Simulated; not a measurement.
# Magnetocrystalline anisotropy of Fe

Wanted: the anisotropy energy of Fe on more than one mesh.

Program: an electronic-structure code. Level of theory: PBEsol; plane-wave spin-polarised DFT, collinear, default PAW files, self-consistent single point. Results are calculated unless marked as measured.

The database entry behind the starting cell differs from later determinations by our own check (an axis about 0.7 % long against later determinations), so it need not match the best structure at ambient conditions.

In doubt: warnings of the run leave room for a lower electronic state (in some of the runs), so energies may not be the lowest and differences between runs may mislead; with these light elements the anisotropy can lie near the numerical noise (steps 3, 4), which bears on the anisotropy.

## 1. The starting structure

The structure is cubic, space group Im-3m (No. 229). Conventional cell: a = 2.886 Å, b = 2.886 Å, c = 2.886 Å, α = 90.00°, β = 90.00°, γ = 90.00°. Nearest to Fe lie 8 Fe at 2.50 Å.

## 2. The magnetic state

The anisotropy is taken about the ferromagnetic state from the start «ferro +», the lowest with moments of 3 typed orders that finished; other orders were not tried. Wavevectors q are in fractions of the reciprocal vectors of the smallest cell of the crystal, not of the conventional one.

Input file input.yaml:

```yaml
crystal:
  lattice:
    - [-1.443, 1.443, 1.443]
    - [1.443, -1.443, 1.443]
    - [1.443, 1.443, -1.443]
  atoms:
    - { symbol: Fe, position: [0.0, 0.0, 0.0], spin: 2.8 }
magnetization:
  spin_polarized: true
kpoints:
  mp_grid: { grid: [22, 22, 22] }
hamiltonian:
  xc: pbesol
scf:
  occupations: { method: fermi_dirac, width: 0.15 }
checkpoint:
  write: ground.run
  compress: false
  write_wavefunctions: false
  write_every: 100000
```

The run is started by

```sh
> dft run input.yaml --threads 4 --pin off --max-ram 8192MiB --backend cpu --events-out ev --progress --plain --runs-dir out
```

Numbers of over 12 decimals in the logs are rounded to 6 here.

The program printed:

```text
Engine: dft, aarch64-unknown-linux-gnu
Pseudopotentials: kind: paw
Pseudopotential: Fe, paw, valence charge 16, recommended cutoff 420 eV (normal), Fe.paw
Functional definition: PBEsol
  exchange = pbesol_x
  correlation = pbesol_c
Crystal: 1 atoms, lattice volume = 12.019 Å³
Basis set: ecut = 420 eV, 225 PW (Γ)
Bands: 14, of which v1, the nominal top of the filled ones, is band 8 counted from 1 (7 counted from 0)
Symmetry: 48 space group operations
Space group: Im-3m (ITA 229), of the structure as read, at distance tolerance 2.3e-5 Å
Magnetic group: BNS 229.140 (UNI 1642), of the structure as read, at distance tolerance 2.3e-5 Å
k-points: 328 of 10648
Non-local potential: Fe, projectors of the file, l = 0: 3, l = 1: 2, l = 2: 3, l = 3: 1
PAW form: soft (Blöchl's): semilocal exchange-correlation on the pseudo side does not see the compensation charge
PAW frozen core: Fe, regenerated for the run's functional, and the local potential with it (the file was generated under x = pbe(κ = 0.804, μ = 0.219515), c = pbe(β = 0.066725))
PAW one-centre angular grid: Fe, 590 points (default); XC on 64 Gauss nodes
Initial density: superposition of atomic densities (chi_scale 0.1, normalization cell)
Starting moments: Σ|m| = 2.8 μB on 1 of 1 site
Initial wavefunctions: pseudopotential atomic-orbital guess
Functional: x = pbesol(κ = 0.804, μ = 0.123457), c = pbesol(β = 0.046)
SCF iter   1: F=—  HF=-4449.040271 eV  |F-HF|=—  |Δ(HF+E_count)|=         —  Δρ=1.13e-1 (↑1.13e-1 ↓5.36e-2)  dr2=1.76e0  dr2_m=2.59e-1  M=2.139 μB ∫|m|=2.172 μB  β_m=0.30  ethr=3.10e-3  ⟨swp⟩=4.6  Hψ=43305  notcnv=0
Mixer restart at iter 1: flushing history
preconditioner: auto → none  [metal: Δε(μ)=0.011 eV  Ē_g=13.904 eV  σ=0.150 eV  W_gap=0.02  n_scr=0 (ndim 8)  ℏωp=30.3 eV  f_vac=0.000  D(μ)=0.97/eV (n_scr^D=12)]
SCF iter   2: F=—  HF=-4448.265436 eV  |F-HF|=—  |Δ(HF+E_count)|=   7.75e-1  Δρ=3.53e-2 (↑3.53e-2 ↓1.63e-2)  dr2=6.03e-2  dr2_m=5.45e-2  M=2.420 μB ∫|m|=2.482 μB  β_m=0.28  ethr=3.10e-3  ⟨swp⟩=3.2  Hψ=23542  notcnv=0  defer=147
SCF iter   3: F=—  HF=-4448.453320 eV  |F-HF|=—  |Δ(HF+E_count)|=   1.88e-1  Δρ=1.53e-2 (↑1.37e-2 ↓1.53e-2)  dr2=3.41e-3  dr2_m=2.04e-2  M=2.350 μB ∫|m|=2.419 μB  β_m=0.57  ethr=3.77e-4  ⟨swp⟩=2.7  Hψ=18504  notcnv=0  defer=147
SCF iter   4: F=—  HF=-4448.775382 eV  |F-HF|=—  |Δ(HF+E_count)|=   3.22e-1  Δρ=6.54e-3 (↑6.54e-3 ↓4.42e-3)  dr2=8.11e-3  dr2_m=1.14e-3  M=2.307 μB ∫|m|=2.404 μB  β_m=0.78  ethr=2.13e-5  ⟨swp⟩=2.1  Hψ=18446  notcnv=0  defer=145
SCF iter   5: F=—  HF=-4448.810147 eV  |F-HF|=—  |Δ(HF+E_count)|=   3.48e-2  Δρ=4.52e-3 (↑4.52e-3 ↓2.89e-3)  dr2=4.61e-3  dr2_m=8.35e-5  M=2.293 μB ∫|m|=2.399 μB  β_m=0.72  ethr=2.13e-5  ⟨swp⟩=2.0  Hψ=14830  notcnv=0  defer=145
SCF iter   6: F=—  HF=-4448.810536 eV  |F-HF|=—  |Δ(HF+E_count)|=   3.89e-4  Δρ=1.03e-3 (↑1.03e-3 ↓7.74e-4)  dr2=5.44e-6  dr2_m=8.83e-5  M=2.277 μB ∫|m|=2.385 μB  β_m=0.86  ethr=2.13e-5  ⟨swp⟩=2.2  Hψ=13265  notcnv=0  defer=147
SCF iter   7: F=—  HF=-4448.810531 eV  |F-HF|=—  |Δ(HF+E_count)|=   5.18e-6  Δρ=2.42e-4 (↑1.09e-4 ↓2.42e-4)  dr2=2.17e-6  dr2_m=3.17e-6  M=2.277 μB ∫|m|=2.385 μB  β_m=0.80  ethr=3.40e-8  ⟨swp⟩=2.0  Hψ=14918  notcnv=0  defer=147
SCF iter   8: F=—  HF=-4448.810532 eV  |F-HF|=—  |Δ(HF+E_count)|=   1.05e-6  Δρ=7.10e-5 (↑7.10e-5 ↓4.34e-5)  dr2=1.02e-7  dr2_m=3.40e-7  M=2.276 μB ∫|m|=2.385 μB  β_m=0.90  ethr=1.35e-8  ⟨swp⟩=2.2  Hψ=11989  notcnv=0  defer=147
SCF iter   9: F=—  HF=-4448.810532 eV  |F-HF|=—  |Δ(HF+E_count)|=   2.53e-8  Δρ=1.09e-5 (↑8.11e-6 ↓1.09e-5)  dr2=3.16e-8  dr2_m=5.79e-10  M=2.276 μB ∫|m|=2.385 μB  β_m=0.94  ethr=6.37e-10  ⟨swp⟩=2.3  Hψ=13577  notcnv=0  defer=147
SCF iter  10: F=-4448.810532 eV  HF=-4448.810532 eV  |F-HF|=1.86e-9  |Δ(HF+E_count)|=   6.19e-9  Δρ=2.84e-6 (↑2.84e-6 ↓2.29e-6)  dr2=2.25e-9  dr2_m=2.83e-11  M=2.276 μB ∫|m|=2.385 μB  ethr=1.98e-10  ⟨swp⟩=1.0  Hψ=22427  notcnv=0
SCF 1 converged in 10 iterations: F = -4448.810532 eV  dr2 = 2.25e-9
[...]
SCF converged after 10 iterations
Magnetization: 2.2762 μB (9.1381 up, 6.8619 down)
Absolute magnetization: 2.3849 μB (∫|ρ↑−ρ↓|, with the PAW one-centre terms)
Spin contamination: 0.0382 ħ² per cell (⟨S²⟩ above its minimum at these occupations)
Per-site moments (μB) at R_I (Å): [(2.319433, 1.030982)]
Free energy (F): -4448.810532 eV
Harris-Foulkes:  -4448.810532 eV  (|F-HF|=1.86e-9)
Internal energy: -4448.734207 eV  (E = F + TS)
E sigma→0 (E₀):  -4448.772370 eV
Entropy (-TS):   -0.076324 eV (-76.324 meV/atom)
Fermi energy:    17.157625 eV
--- Per-component energies (eV) ---
  E_band       = -230.892591
  E_kinetic    = 348.862652
  E_local      = -2133.050698  (includes V_loc(G=0)·N_el)
  E_nonlocal   = 220.563707
  E_hartree    = 890.522373
  E_xc         = -116.425063
  E_vxc        = -150.504877  (∫ρ·V_xc dr)
  E_paw        = -1335.177296  (= ΣΔE_a)
  E_vpaw       = -297.806145  (= ΣTr[D̂ρ^β])
  E_aug_tail   = 0.000878  (compensation charges beyond the density's cutoff)
  E_ewald      = -2324.209962
  E_core_change = 0.179202  (= ΣΔE_core)
  E_smearing   = -0.076324  (= −TS)
  E_closure    = -0.000000  (closes the sum)
  Σ components = -4448.810532   (vs F -4448.810532, Δ=0.00e0)
```

Elapsed: 2.3 s, on 4 threads of Arm Neoverse V2, shared host; peak memory 0.35 GiB; 7.6 s of CPU time.

Reading the cycles: dr2 is the Hartree energy of the density residual (eV), the measure of convergence; HF is the Harris–Foulkes estimate of the energy, which meets the free energy F at convergence.

Site moment by atom:

```csv
atom,site moment (μB)
Fe1,2.32
```

## 3. Anisotropy on a 14×14×14 mesh

Without spin–orbit coupling the computed energy does not depend on the moments' direction. This run adds it in second variation and turns the moments along several directions.

input.yaml, the sections that differ from step 2:

```yaml
crystal:
  lattice:
    - [-1.443, 1.443, 1.443]
    - [1.443, -1.443, 1.443]
    - [1.443, 1.443, -1.443]
  atoms:
    - { symbol: Fe, position: [0.0, 0.0, 0.0], spin: 2.3 }
scf:
  occupations: { method: fermi_dirac, width: 0.15 }
  lower_state_search: "off"
output:
  eigenstates:
    nscf_kmesh: { grid: [14, 14, 14] }
    top_band: c16
    magnetocrystalline_anisotropy: {}
checkpoint:
  read: ground.run
# magnetization, kpoints, hamiltonian: as in step 2
```

The program printed:

```text
Warning: checkpoint.read: spin seed differs: saved …, current …; the loaded state replaces the seed-built initial guess (but the starting_ns of a DFT+U solve that opens without the state's occupation matrices), so the run may converge into the producing seed's basin, or, where the symmetry group that follows from this deck's starting moments and starting_ns does not hold the saved magnetisation, lose that magnetisation at its first build. Where atoms have moved since the state was saved, this difference can also decide whether moments are moved with them. A self-consistent run of this deck without the state starts from its starting moments and, under a DFT+U term, its starting_ns
[...]
Crystal: 1 atoms, lattice volume = 12.019 Å³
Basis set: ecut = 420 eV, 225 PW (Γ)
Bands: 14, of which v1, the nominal top of the filled ones, is band 8 counted from 1 (7 counted from 0)
Symmetry: 48 space group operations
[...]
k-points: 328 of 10648
[...]
Stability of the state it starts from, as read at its close in the collinear treatment: not read negative (Ritz values of 1 − χ₀K, real part plus size of imaginary part, from 0.67 to 0.89, by its mixing steps under the symmetry group of the SCF that read it); its run was given moments
Starting moments: Σ|m| = 2.3 μB on 1 of 1 site; this step starts from the density that it was given
[...]
iter 1 solved again at ethr=1.80e-9 eV; its pass at ethr=3.10e-3 eV (dr2=2.88e-7 eV) is discarded
[...]
SCF iter   2: F=-4448.810532 eV  HF=-4448.810532 eV  |F-HF|=2.40e-10  |Δ(HF+E_count)|=  1.49e-10  Δρ=1.64e-6 (↑1.64e-6 ↓3.92e-7)  dr2=1.87e-10  dr2_m=6.31e-11  M=2.276 μB ∫|m|=2.385 μB  ethr=1.52e-11  ⟨swp⟩=3.8  Hψ=26502  notcnv=0
SCF 1 converged in 2 iterations: F = -4448.810532 eV  dr2 = 1.87e-10
[...]
NSCF: frozen V_eff on 104 k-points
Magnetocrystalline anisotropy: 0 of 104 k-points coupled
Magnetocrystalline anisotropy: 64 of 104 k-points coupled
Magnetocrystalline anisotropy: 104 of 104 k-points coupled
SCF converged after 2 iterations
Magnetization: 2.2762 μB (9.1381 up, 6.8619 down)
Absolute magnetization: 2.3849 μB (∫|ρ↑−ρ↓|, with the PAW one-centre terms)
[...]
Per-site moments (μB) at R_I (Å): [(2.319426, 1.030982)]
Free energy (F): -4448.810532 eV
[...]
Internal energy: -4448.734207 eV  (E = F + TS)
E sigma→0 (E₀):  -4448.772370 eV
Entropy (-TS):   -0.076324 eV (-76.324 meV/atom)
Fermi energy:    17.157675 eV
[...]
--- Band table (eV; the first three rows and the last of 656) ---
  k-point 0 ↑: bands = [... 4 lower, 8.8466, 14.9034, 14.9034, 14.9034, 16.0774, 16.0774, 40.9037, 40.9037, ... 2 higher]
  k-point 1 ↑: bands = [... 4 lower, 8.9292, 14.8815, 14.9021, 14.9464, 16.0550, 16.0791, 40.3682, 40.7990, ... 2 higher]
  k-point 2 ↑: bands = [... 4 lower, 9.1738, 14.8180, 14.8937, 15.0733, 15.9976, 16.0844, 39.0235, 40.4220, ... 2 higher]
  k-point 327 ↓: bands = [... 4 lower, 14.3988, 14.3988, 19.4825, 19.4825, 19.4825, 26.8261, 26.8261, 26.8261, ... 2 higher]
```

Elapsed: 12 s, on 4 threads; peak memory 0.35 GiB; 45 s of CPU time.

This step gave:

* free energy: -4448.8105 eV
* magnetization: 2.276 μB
* symmetry operations: 48
* final state: ferromagnetic
* kernel scale: 1.004
* Goldstone residual: 0.008167
* cubic constants K1, K2: 4.96e-4, -3.97e-6 meV
* cubic K1, K2 by tetrahedra: -0.02492, 0.2512 meV

Force theorem, second variation; meV a cell from the first direction. Anisotropy, by row:

```
     x       y       z  energy (meV)  energy tetrahedra (meV)  beyond first order (meV)  spread (meV)  spread tetrahedra (meV)  on atom Fe1 (meV)
     0       0       1             0                        0                   1.34e-5             0                        0                  0
0.7071  0.7071       0       1.24e-4                -0.006229                   1.89e-5       0.01573                  0.08317            2.59e-4
0.5774  0.5774  0.5774       1.65e-4                  9.98e-4                   2.07e-5       0.01098                   0.0817            3.44e-4
```

Energies count from the first direction. The columns «spread» are the scatter between sub-meshes. A cell here is the cell of the run, with 1 atoms. «Beyond first order» is the run's estimate of what its approximation leaves out. The last columns give the parts found on single atoms, which need not add up to the whole.

The directions spread over 1.7e-4 meV a cell, the easiest of those tried, (0.00, 0.00, 1.00), lying 0° from the conventional c axis. The largest of the run's measures of uncertainty (scatter between sub-meshes where computed, gap between the sums, terms beyond first order) is 0.0832 meV.

## 4. Anisotropy on a 28×28×28 mesh

Differences of this size are sensitive to the sampling, so the pass is repeated on another mesh.

input.yaml, as its differences from that of step 3:

```diff
@@ -18,3 +18,3 @@
   eigenstates:
-    nscf_kmesh: { grid: [14, 14, 14] }
+    nscf_kmesh: { grid: [28, 28, 28] }
     top_band: c16
```

The program printed:

```text
[...]
Crystal: 1 atoms, lattice volume = 12.019 Å³
Basis set: ecut = 420 eV, 225 PW (Γ)
Bands: 14, of which v1, the nominal top of the filled ones, is band 8 counted from 1 (7 counted from 0)
Symmetry: 48 space group operations
[...]
k-points: 328 of 10648
[...]
SCF iter   2: F=-4448.810532 eV  HF=-4448.810532 eV  |F-HF|=2.40e-10  |Δ(HF+E_count)|=  1.49e-10  Δρ=1.64e-6 (↑1.64e-6 ↓3.92e-7)  dr2=1.87e-10  dr2_m=6.31e-11  M=2.276 μB ∫|m|=2.385 μB  ethr=1.52e-11  ⟨swp⟩=3.8  Hψ=26502  notcnv=0
SCF 1 converged in 2 iterations: F = -4448.810532 eV  dr2 = 1.87e-10
[...]
Magnetocrystalline anisotropy: 0 of 624 k-points coupled
Magnetocrystalline anisotropy: 64 of 624 k-points coupled
[...]
Magnetocrystalline anisotropy: 624 of 624 k-points coupled
SCF converged after 2 iterations
Magnetization: 2.2762 μB (9.1381 up, 6.8619 down)
Absolute magnetization: 2.3849 μB (∫|ρ↑−ρ↓|, with the PAW one-centre terms)
[...]
Per-site moments (μB) at R_I (Å): [(2.319426, 1.030982)]
Free energy (F): -4448.810532 eV
[...]
Internal energy: -4448.734207 eV  (E = F + TS)
E sigma→0 (E₀):  -4448.772370 eV
Entropy (-TS):   -0.076324 eV (-76.324 meV/atom)
Fermi energy:    17.157675 eV
[...]
--- Band table (eV; the first three rows and the last of 656) ---
  k-point 0 ↑: bands = [... 4 lower, 8.8466, 14.9034, 14.9034, 14.9034, 16.0774, 16.0774, 40.9037, 40.9037, ... 2 higher]
  k-point 1 ↑: bands = [... 4 lower, 8.9292, 14.8815, 14.9021, 14.9464, 16.0550, 16.0791, 40.3682, 40.7990, ... 2 higher]
  k-point 2 ↑: bands = [... 4 lower, 9.1738, 14.8180, 14.8937, 15.0733, 15.9976, 16.0844, 39.0235, 40.4220, ... 2 higher]
  k-point 327 ↓: bands = [... 4 lower, 14.3988, 14.3988, 19.4825, 19.4825, 19.4825, 26.8261, 26.8261, 26.8261, ... 2 higher]
```

Run time: 16 s. Hardware: 4 threads; peak memory 0.74 GiB; 61 s of CPU time.

Read from the output:

| Item | Value |
| --- | --- |
| free energy | -4448.8105 eV |
| magnetization | 2.276 μB |
| symmetry operations | 48 |
| final state | ferromagnetic |
| kernel scale | 1.004 |
| Goldstone residual | 0.008200 |
| cubic constants K1, K2 | 5.29e-4, -2.79e-6 meV |
| cubic K1, K2 by tetrahedra | 0.004510, -0.003666 meV |

Force theorem, second variation; meV a cell from the first direction. Anisotropy, by row:

```csv
x,y,z,energy (meV),energy tetrahedra (meV),beyond first order (meV),spread (meV),spread tetrahedra (meV),on atom Fe1 (meV)
0,0,1,0,0,1.39e-5,0,0,0
0.7071,0.7071,0,1.32e-4,0.001127,1.91e-5,0.00256,0.05501,2.75e-4
0.5774,0.5774,0.5774,1.76e-4,0.001367,2.08e-5,0.002939,0.03539,3.67e-4
```

The directions spread over 1.8e-4 meV a cell, the easiest of those tried, (0.00, 0.00, 1.00), lying 0° from the conventional c axis. The largest of the run's measures of uncertainty (scatter between sub-meshes where computed, gap between the sums, terms beyond first order) is 0.0550 meV.

## 5. Convergence

```
    mesh  range of energies (meV a cell)  easiest, from c (°)  time
14×14×14                          1.7e-4                    0  12 s
28×28×28                          1.8e-4                    0  16 s
```

## 6. Summary of results

```yaml
spread_of_the_directions_energies: 1.8e-4 meV a cell
largest_measure_of_uncertainty: 0.0550 meV
```

**Reading.** The easy direction is not determined: the directions spread over 1.8e-4 meV a cell, while its error estimate, its scatter between sub-meshes or the gap between its two sums reaches 0.0550 meV. Between the last two meshes the direction of the smeared sum stays and the size goes from 1.7e-4 to 1.8e-4 meV. The sum by tetrahedra picks another easy direction than the smeared sum on 14×14×14.

**Limits.** The dipole–dipole energy is not included. The cell is a database entry; whether it is the phase that this substance takes at low temperature was not checked, so the results belong to this structure alone.

[Logs and program files are shortened in this print: banners, set-up blocks, solver, clock and traceback lines can be left out without a mark of their own.]

[Logs are printed without paths, hosts, clocks, repeated set-up lines and the standing remarks that a program may print on its own settings, such as how far it seeks lower states.]

[Hosts, paths, dates, database ids (printed as entryN), source tags and the programs' standing remarks are cut or masked in the printed files.]

[Where a cell is said to come from a database of computed structures, the database is the Materials Project.]
